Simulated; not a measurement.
# MnBr2 (model structure): what the settings do to the optical spectrum

Settings are changed, step by step, from a base run on MnBr2 (model structure). The structure is a model built here, which may or may not match a known phase.

Calculated with an electronic-structure code; DFT, PBE+U, plane-wave PAW, default files, scalar-relativistic, independent-particle optical response without local fields.

## 1. The starting structure

The cell holds 3 atoms: 2 Br and 1 Mn. Cell: a = 3.819 Å, b = 3.819 Å, c = 30.061 Å, α = 90.0°, β = 90.0°, γ = 120.0°. All I replaced by Br in a single layer of MnI2. Vacuum lies along c. The height across the vacuum is the one that the program set for its solve, not the one typed.

## 2. Relaxation

The structure was built or cut out here, so it is relaxed before any spectrum is computed.

This step: DFT, PBE+U, plane-wave PAW, default files, scalar-relativistic, relaxation.

input.yaml

```yaml
crystal:
  lattice:
    - [3.81882014, 0.0, 0.0]
    - [-1.90941007, 3.30719526, 0.0]
    - [0.0, 0.0, 19.41]
  atoms:
    - { symbol: Br, position: [0.0, 0.0, 0.58063707] }
    - { symbol: Br, position: [0.66666667, 0.33333333, 0.41936293] }
    - { symbol: Mn, position: [0.33333333, 0.66666667, 0.5], spin: 4.0 }
  periodic: [true, true, false]
magnetization:
  spin_polarized: true
kpoints:
  mp_grid: { grid: [8, 8, 1] }
scf:
  occupations: { method: fermi_dirac, width: 0.05 }
hamiltonian:
  xc: pbe
  pseudopotentials: { kind: paw }
  hubbard: [{ species: Mn, l: d, u_eff: 3.9 }]
output:
  forces: true
  stress: true
relax:
  f_tol: 0.02
  max_steps: 50
  cell: {}
```

Launch:

```sh
> dft run input.yaml --threads 4 --pin off --max-ram 8192MiB --backend cpu --events-out ev --progress --plain --runs-dir out
```

Numbers of over 12 decimals in the logs are rounded to 6 here.

Output:

```text
[...]
cell:  # Å, volume = 404.7150 Å³
    - [3.942848, 0, 0]
    - [-1.971424, 3.414607, 0]
    - [0, 0, 30.0606621148]
  atoms:
    - { symbol: Br, position: [8.497572550346903e-19, 0, 0.373456] }
    - { symbol: Br, position: [0.666667, 0.333333, 0.272239] }
    - { symbol: Mn, position: [0.333333, 0.666667, 0.322847] }
[key lines of the parts left out:]
SCF converged after 7 iterations
Magnetization: 5.0000 μB (17.0000 up, 12.0000 down)
Free energy (F): -9467.021048 eV
Fermi energy:    -5.003250 eV
P = ½ c Tr σ = 0.0075 N/m
```

Run time: 32 s. Hardware: 4 threads of Intel Xeon Platinum 8259CL at 2.50GHz (Skylake/Cascade Lake), shared host; peak memory 0.85 GiB; 1.8 min of CPU time.

With the open boundary the program solves in a cell lengthened to 30.1 Å along the normal; volumes below are of that cell.

Step by step:

```csv
step,energy less that of the first step (eV),largest force component (eV/Å),volume (Å³)
1,0.0000,0.0585,379.65
2,-0.0281,0.0083,393.11
3,-0.0342,0.0631,404.39
4,-0.0247,0.2190,408.67
5,-0.0350,0.0029,404.72
6*,-0.0357,0.0029,404.72
6*,-0.0357,0.0029,404.72
```

Relaxation steps marked * repeat the geometry before them on a plane-wave basis chosen anew for their cell, so energy and pressure can jump there. Relaxation step 4 was tried and not accepted.

The run keeps the 12 symmetry operations that it works with, so distortions that break them were not tested.

| cell as run | before | after | change |
| --- | --- | --- | --- |
| a (Å) | 3.819 | 3.943 | +3.2 % |
| b (Å) | 3.819 | 3.943 | +3.2 % |

The atoms that moved most (Å, along periodic axes as changes of fractional coordinates times the final cell, across vacuum about the mean position):

| atom | dx | dy | dz | length |
| --- | --- | --- | --- | --- |
| Br1 | 0.000 | 0.000 | -0.044 | 0.044 |
| Br2 | 0.000 | 0.000 | 0.044 | 0.044 |

Final coordinates:

```
Br Mn
1.0
     3.94285    0.00000    0.00000
    -1.97142    3.41461    0.00000
     0.00000    0.00000   30.06066
Br Mn
2 1
Direct
  0.00000 0.00000 0.37346
  0.66667 0.33333 0.27224
  0.33333 0.66667 0.32285
```

The relaxation ends with a largest force component of 0.0029 eV/Å.

## 3. Spectrum

With the density converged, the vertical transitions are summed over the zone.

This step: DFT, PBE+U, plane-wave PAW, default files, scalar-relativistic, independent-particle optical response without local fields.

input.yaml, the sections that differ from step 2:

```yaml
crystal:
  lattice:
    - [3.9428480698, 0.0, 0.0]
    - [-1.9714240349, 3.4146065917, 0.0]
    - [0.0, 0.0, 18.04]
  atoms:
    - { symbol: Br, position: [0.0, 0.0, 0.58433049] }
    - { symbol: Br, position: [0.6666666667, 0.3333333333, 0.41566951] }
    - { symbol: Mn, position: [0.3333333333, 0.6666666667, 0.5], spin: 4.0 }
scf:
  occupations: { method: gaussian, width: 0.02 }
output:
  optics:
    e_range: [0, 10]
    de: 0.05
    sigma: 0.05
    nscf_kmesh: { grid: [15, 15, 1] }
    bands: { spectra_wanted_up_to: 10 }
# magnetization, kpoints, hamiltonian: as in step 2
# relax: removed
```

Output:

```text
[...]
Crystal: 3 atoms, lattice volume = 242.877 Å³
Basis set: ecut = 420 eV, 4789 PW (Γ)
Bands: 21, of which v1, the nominal top of the filled ones, is band 15 counted from 1 (14 counted from 0)
[...]
k-points: 10 of 64
[...]
SCF 1 converged in 14 iterations: F = -9467.021094 eV  dr2 = 2.20e-12
[...]
SCF converged after 14 iterations
Magnetization: 5.0000 μB (17.0000 up, 12.0000 down)
[...]
Free energy (F): -9467.021094 eV
[...]
Fermi energy:    -1.354934 eV
[...]
(head of the table of spectra)
# eps_inf(xx yy zz) = 2.148958 2.148958 2.010028
# eps_inf_bands = all
# eps_inf_summed_bands(xx yy zz) = 2.097298 2.097298 1.959153
# eps_inf_completed(xx yy zz) = 2.148958 2.148958 2.010028
# k_sum = mesh_cells
# eps2_relative_error = 0.0012
# eps_inf_relative_error = 0.0051
# f_sum_n_eff(xx yy zz) = 15.966170 15.966170 16.001685 of n_electrons = 29.000000
# f_sum_n_eff_momentum_only(xx yy zz) = 13.207009 13.207009 13.314312
# n_bands = 39
# n_bands_set_by = photon_energy
# valid_up_to_ev = 14.401459
# evaluated_top_ev = 98.150000
# all_electron_strengths = true
# band_completion = completed
# lanczos_steps = 10
# wanted_up_to_ev = 10.000000
# change_inside_cells = 0.0013 (estimated)
```

Wall time 45 s (4 threads); peak memory 1.2 GiB.

This step gave:

```
magnetization                                         : 5 μB
absolute magnetization                                : 5.001 μB
site moments                                          : 0.04841, 0.04841, 4.592 μB
static polarisability along x                         : 1.649 Å
onset (0.5 % absorbance, or the direct gap if higher) : 4.406 eV
strongest absorbance peak                             : 6.170 eV
peak absorbance                                       : 22.57 %
least direct gap on the mesh                          : 3.693 eV
bands summed                                          : 39
spectra valid up to                                   : 14.40 eV
program's estimate of the k-sum error in Im epsilon   : 0.12 %
electrons in the f-sum                                : 15.97
```

The absorbance of the free sheet, E ∥ x or y has structure finer than the step of the table below, so its rows give means over 0.5 eV, whole bins alone (the curve runs from 0 to 10 eV). Peaks (eV: height): 5.30: 13.2, 6.15: 22.1, 7.75: 14.8, 8.70: 11.8.

The absorbance of the free sheet, E ∥ x or y by photon energy; means over each step:

photon energy (eV), absorbance of the free sheet, E ∥ x or y (%) and a bar:
```
      3.5        0.0 
      4.0        0.1 
      4.5        2.0 #####
      5.0        5.5 ##############
      5.5        8.9 ######################
      6.0       12.0 #############################
      6.5       10.7 ##########################
      7.0        7.6 ###################
      7.5       12.2 ##############################
      8.0       12.0 ##############################
      8.5        9.3 #######################
      9.0       11.2 ############################
      9.5        9.8 ########################
```

## 4. Open boundary along the normal

Images of the sheet along the normal can still act on each other, so their distance or their coupling is changed.

Edit input.yaml of step 3 so:

```diff
@@ -9,2 +9,3 @@
     - { symbol: Mn, position: [0.3333333333, 0.6666666667, 0.5], spin: 4.0 }
+  periodic: [true, true, false]
 magnetization:
```

Output:

```text
[...]
Crystal: 3 atoms, lattice volume = 402.354 Å³
Basis set: ecut = 420 eV, 7947 PW (Γ)
Bands: 21, of which v1, the nominal top of the filled ones, is band 15 counted from 1 (14 counted from 0)
[...]
k-points: 10 of 64
[...]
SCF 1 converged in 15 iterations: F = -9467.021178 eV  dr2 = 7.41e-13
[...]
SCF converged after 15 iterations
Magnetization: 5.0000 μB (17.0000 up, 12.0000 down)
[...]
Free energy (F): -9467.021178 eV
[...]
Fermi energy:    -5.003506 eV
[...]
(head of the table of spectra)
# eps_inf(xx yy zz) = 1.693429 1.693429 1.609625
# eps_inf_bands = all
# eps_inf_summed_bands(xx yy zz) = 1.661702 1.661702 1.578646
# eps_inf_completed(xx yy zz) = 1.693429 1.693429 1.609625
# k_sum = mesh_cells
# eps2_relative_error = 0.0012
# eps_inf_relative_error = 0.0057
# f_sum_n_eff(xx yy zz) = 15.907463 15.907463 15.972099 of n_electrons = 29.000000
# f_sum_n_eff_momentum_only(xx yy zz) = 13.147110 13.147110 13.286542
# n_bands = 44
# n_bands_set_by = photon_energy
# valid_up_to_ev = 14.243727
# evaluated_top_ev = 98.150000
# all_electron_strengths = true
# band_completion = completed
# lanczos_steps = 9
# wanted_up_to_ev = 10.000000
# change_inside_cells = 0.0010 (estimated)
```

Run time: 78 s. Hardware: 4 threads; peak memory 1.7 GiB.

Read-outs, printed or worked out from the files:

```
peak absorbance              : 22.58 %
least direct gap on the mesh : 3.694 eV
bands summed                 : 44
spectra valid up to          : 14.24 eV
electrons in the f-sum       : 15.91
```

The absorbance of the free sheet has structure finer than the step of the table below, so its rows give means over 0.25 eV, whole bins alone (the curve runs from 0 to 10 eV). Peaks (eV: height): base run 5.300: 13.2, 6.150: 22.1, 7.750: 14.8, 8.700: 11.8; open boundary along the normal 5.300: 13.2, 6.150: 22.1, 7.750: 14.4, 9.150: 12.2.

The runs together. Absorbance of the free sheet against photon energy; means over each step:

```
photon energy (eV)  base run (%)  open boundary along the normal (%)
              3.50        2.7e-5                              2.7e-5
              3.75        0.0161                              0.0161
              4.00        0.0630                              0.0630
              4.25         0.128                               0.128
              4.50          1.57                                1.57
              4.75          4.94                                4.94
              5.00          4.21                                4.21
              5.25          10.4                                10.4
              5.50          8.29                                8.29
              5.75          6.90                                6.90
              6.00          10.3                                10.3
              6.25          17.6                                17.6
              6.50          10.2                                10.2
              6.75          7.32                                7.35
              7.00          7.49                                7.50
              7.25          9.58                                9.56
              7.50          12.2                                12.0
              7.75          13.5                                13.3
              8.00          12.4                                12.9
              8.25          9.52                                9.46
              8.50          8.57                                8.47
              8.75          11.1                                11.0
              9.00          11.2                                11.4
              9.25          10.8                                10.5
              9.50          9.74                                9.60
              9.75          9.01                                9.67
```

The static polarisability stays at 1.65 Å, the least direct gap stays at 3.69 eV, the onset stays at 4.41 eV and the strongest peak stays at 6.17 eV, at 1.7 times the base run's time.

## 5. Another setting tried

In this try the input is made faulty on purpose, to show what that does.

input.yaml, the sections that differ from step 4:

```yaml
crystal:
  lattice:
    - [3.9428480698, 0.0, 0.0]
    - [-1.9714240349, 3.4146065917, 0.0]
    - [0.0, 0.0, 18.04]
  atoms:
    - { symbol: Br, position: [0.0, 0.0, 0.58433049] }
    - { symbol: Br, position: [0.6666666667, 0.3333333333, 0.41566951] }
    - { symbol: Mn, position: [0.3333333333, 0.6666666667, 0.5], spin: 4.0 }
scf:
  occupations: { method: gaussian, width: 0.02 }
  n_extra_bands: 1
  max_iter: 60
output:
  optics:
    e_range: [0, 10]
    de: 0.05
    sigma: 0.05
    nscf_kmesh: { grid: [15, 15, 1] }
    bands: scf
# magnetization, kpoints, hamiltonian: as in step 4
```

Output:

```text
Error: inconsistent input (scf.n_extra_bands): n_bands = 16 cannot host the net starting moment |Σ_I m_I| = 4.0000 μB: with N_el = 29 the majority spin channel must hold (N_el + |M|)/2 = 16.5000 electrons at no more than one per band — at least 17 bands (16 bands cap the reachable moment at 2·n_bands − N_el = 3.0000 μB); raise scf.n_extra_bands until at least 17 bands are solved (omitted, it auto-derives to 21) or lower the seeds (crystal.atoms[].spin / magnetization.per_species / magnetization.initial_magnetization)
```

It took 0.15 s on 4 threads; peak memory 0.095 GiB.

The run ended with an error.

The program's message: “Error: inconsistent input (scf.n_extra_bands): n_bands = 16 cannot host the net starting moment |Σ_I m_I| = 4.0000 μB: with N_el = 29 the majority spin channel must hold (N_el + |M|)/2 = 16.5000 elect …”

The change that led to it: output.optics.bands = "scf" and scf.n_extra_bands = 1.

The base run's input doesn't have this fault.

## 6. Line width, 0.03 eV

The broadening is typed; it stands in for lifetimes and for the finite mesh, and it sets peak heights.

Edit input.yaml of step 5 so:

```diff
@@ -15,4 +15,2 @@
   occupations: { method: gaussian, width: 0.02 }
-  n_extra_bands: 1
-  max_iter: 60
 hamiltonian:
@@ -25,4 +23,4 @@
     de: 0.05
-    sigma: 0.05
+    sigma: 0.03
     nscf_kmesh: { grid: [15, 15, 1] }
-    bands: scf
+    bands: { spectra_wanted_up_to: 10 }
```

Output:

```text
[...]
Crystal: 3 atoms, lattice volume = 242.877 Å³
Basis set: ecut = 420 eV, 4789 PW (Γ)
Bands: 21, of which v1, the nominal top of the filled ones, is band 15 counted from 1 (14 counted from 0)
[...]
k-points: 10 of 64
[...]
SCF 1 converged in 14 iterations: F = -9467.021094 eV  dr2 = 2.20e-12
[...]
SCF converged after 14 iterations
Magnetization: 5.0000 μB (17.0000 up, 12.0000 down)
[...]
Free energy (F): -9467.021094 eV
[...]
Fermi energy:    -1.354934 eV
[...]
(head of the table of spectra)
# eps_inf(xx yy zz) = 2.148944 2.148944 2.010016
# eps_inf_bands = all
# eps_inf_summed_bands(xx yy zz) = 2.097284 2.097284 1.959141
# eps_inf_completed(xx yy zz) = 2.148944 2.148944 2.010016
# k_sum = mesh_cells
# eps2_relative_error = 0.0005
# eps_inf_relative_error = 0.0051
# f_sum_n_eff(xx yy zz) = 15.965831 15.965831 16.001354 of n_electrons = 29.000000
# f_sum_n_eff_momentum_only(xx yy zz) = 13.207009 13.207009 13.314312
# n_bands = 39
# n_bands_set_by = photon_energy
# valid_up_to_ev = 14.461001
# evaluated_top_ev = 98.050000
# all_electron_strengths = true
# band_completion = completed
# lanczos_steps = 10
# wanted_up_to_ev = 10.000000
# change_inside_cells = 0.0013 (estimated)
```

Elapsed: 46 s, on 4 threads; peak memory 1.2 GiB.

Numbers from this step:

- onset (0.5 % absorbance, or the direct gap if higher): 4.412 eV
- strongest absorbance peak: 6.169 eV
- peak absorbance: 23.46 %
- least direct gap on the mesh: 3.693 eV
- bands summed: 39
- spectra valid up to: 14.46 eV
- program's estimate of the k-sum error in Im epsilon: 0.05 %
- electrons in the f-sum: 15.97

The absorbance of the free sheet has structure finer than the step of the table below, so its rows give means over 0.5 eV, whole bins alone (the curve runs from 0 to 10 eV). Peaks (eV: height): base run 5.30: 13.2, 6.15: 22.1, 7.75: 14.8, 8.70: 11.8; line width, 0.03 eV 5.25: 13.5, 6.15: 23.0, 7.75: 15.4, 8.70: 12.4.

The runs together. Absorbance of the free sheet against photon energy; means over each step:

```csv
photon energy (eV),base run (%),"line width, 0.03 eV (%)"
3.5,0.00120,9.9e-4
4.0,0.0629,0.0628
4.5,2.02,2.02
5.0,5.52,5.48
5.5,8.92,8.94
6.0,12.0,12.0
6.5,10.7,10.7
7.0,7.56,7.52
7.5,12.2,12.2
8.0,12.0,12.0
8.5,9.27,9.27
9.0,11.2,11.2
9.5,9.82,9.82
```

The static polarisability stays at 1.65 Å, the least direct gap stays at 3.69 eV, the onset stays at 4.41 eV and the strongest peak stays at 6.17 eV, at about the same cost.

## 7. Functional LDA

The cell stays as it is, so only the potential changes with the functional.

This step: DFT, LDA+U, plane-wave PAW, default files, scalar-relativistic, independent-particle optical response without local fields.

Edit input.yaml of step 6 so:

```diff
@@ -16,3 +16,3 @@
 hamiltonian:
-  xc: pbe
+  xc: lda
   pseudopotentials: { kind: paw }
@@ -23,3 +23,3 @@
     de: 0.05
-    sigma: 0.03
+    sigma: 0.05
     nscf_kmesh: { grid: [15, 15, 1] }
```

Output:

```text
[...]
Crystal: 3 atoms, lattice volume = 242.877 Å³
Basis set: ecut = 420 eV, 4789 PW (Γ)
Bands: 21, of which v1, the nominal top of the filled ones, is band 15 counted from 1 (14 counted from 0)
[...]
k-points: 10 of 64
[...]
SCF 1 converged in 16 iterations: F = -9229.705202 eV  dr2 = 2.57e-14
[...]
SCF converged after 16 iterations
Magnetization: 5.0000 μB (17.0000 up, 12.0000 down)
[...]
Free energy (F): -9229.705202 eV
[...]
Fermi energy:    -1.727754 eV
[...]
(head of the table of spectra)
# eps_inf(xx yy zz) = 2.225308 2.225308 2.049162
# eps_inf_bands = all
# eps_inf_summed_bands(xx yy zz) = 2.174242 2.174242 1.999052
# eps_inf_completed(xx yy zz) = 2.225308 2.225308 2.049162
# k_sum = mesh_cells
# eps2_relative_error = 0.0014
# eps_inf_relative_error = 0.0050
# f_sum_n_eff(xx yy zz) = 15.985053 15.985053 16.038368 of n_electrons = 29.000000
# f_sum_n_eff_momentum_only(xx yy zz) = 13.230166 13.230166 13.365285
# n_bands = 39
# n_bands_set_by = photon_energy
# valid_up_to_ev = 14.472640
# evaluated_top_ev = 97.350000
# all_electron_strengths = true
# band_completion = completed
# lanczos_steps = 10
# wanted_up_to_ev = 10.000000
# change_inside_cells = 0.0011 (estimated)
```

Elapsed: 43 s, on 4 threads; peak memory 1.2 GiB.

This step gave:

* absolute magnetization: 5.000 μB
* site moments: 0.05541, 0.05541, 4.562 μB
* static polarisability along x: 1.759 Å
* onset (0.5 % absorbance, or the direct gap if higher): 4.178 eV
* strongest absorbance peak: 6.090 eV
* peak absorbance: 20.17 %
* least direct gap on the mesh: 3.506 eV
* spectra valid up to: 14.47 eV
* program's estimate of the k-sum error in Im epsilon: 0.14 %
* electrons in the f-sum: 15.99

(Part 1 of 2 ends here.)

[Logs are printed without paths, hosts, clocks, repeated set-up lines and the standing remarks that a program may print on its own settings, such as how far it seeks lower states.]

[Hosts, paths, dates, database ids (printed as entryN), source tags and the programs' standing remarks are cut or masked in the printed files.]
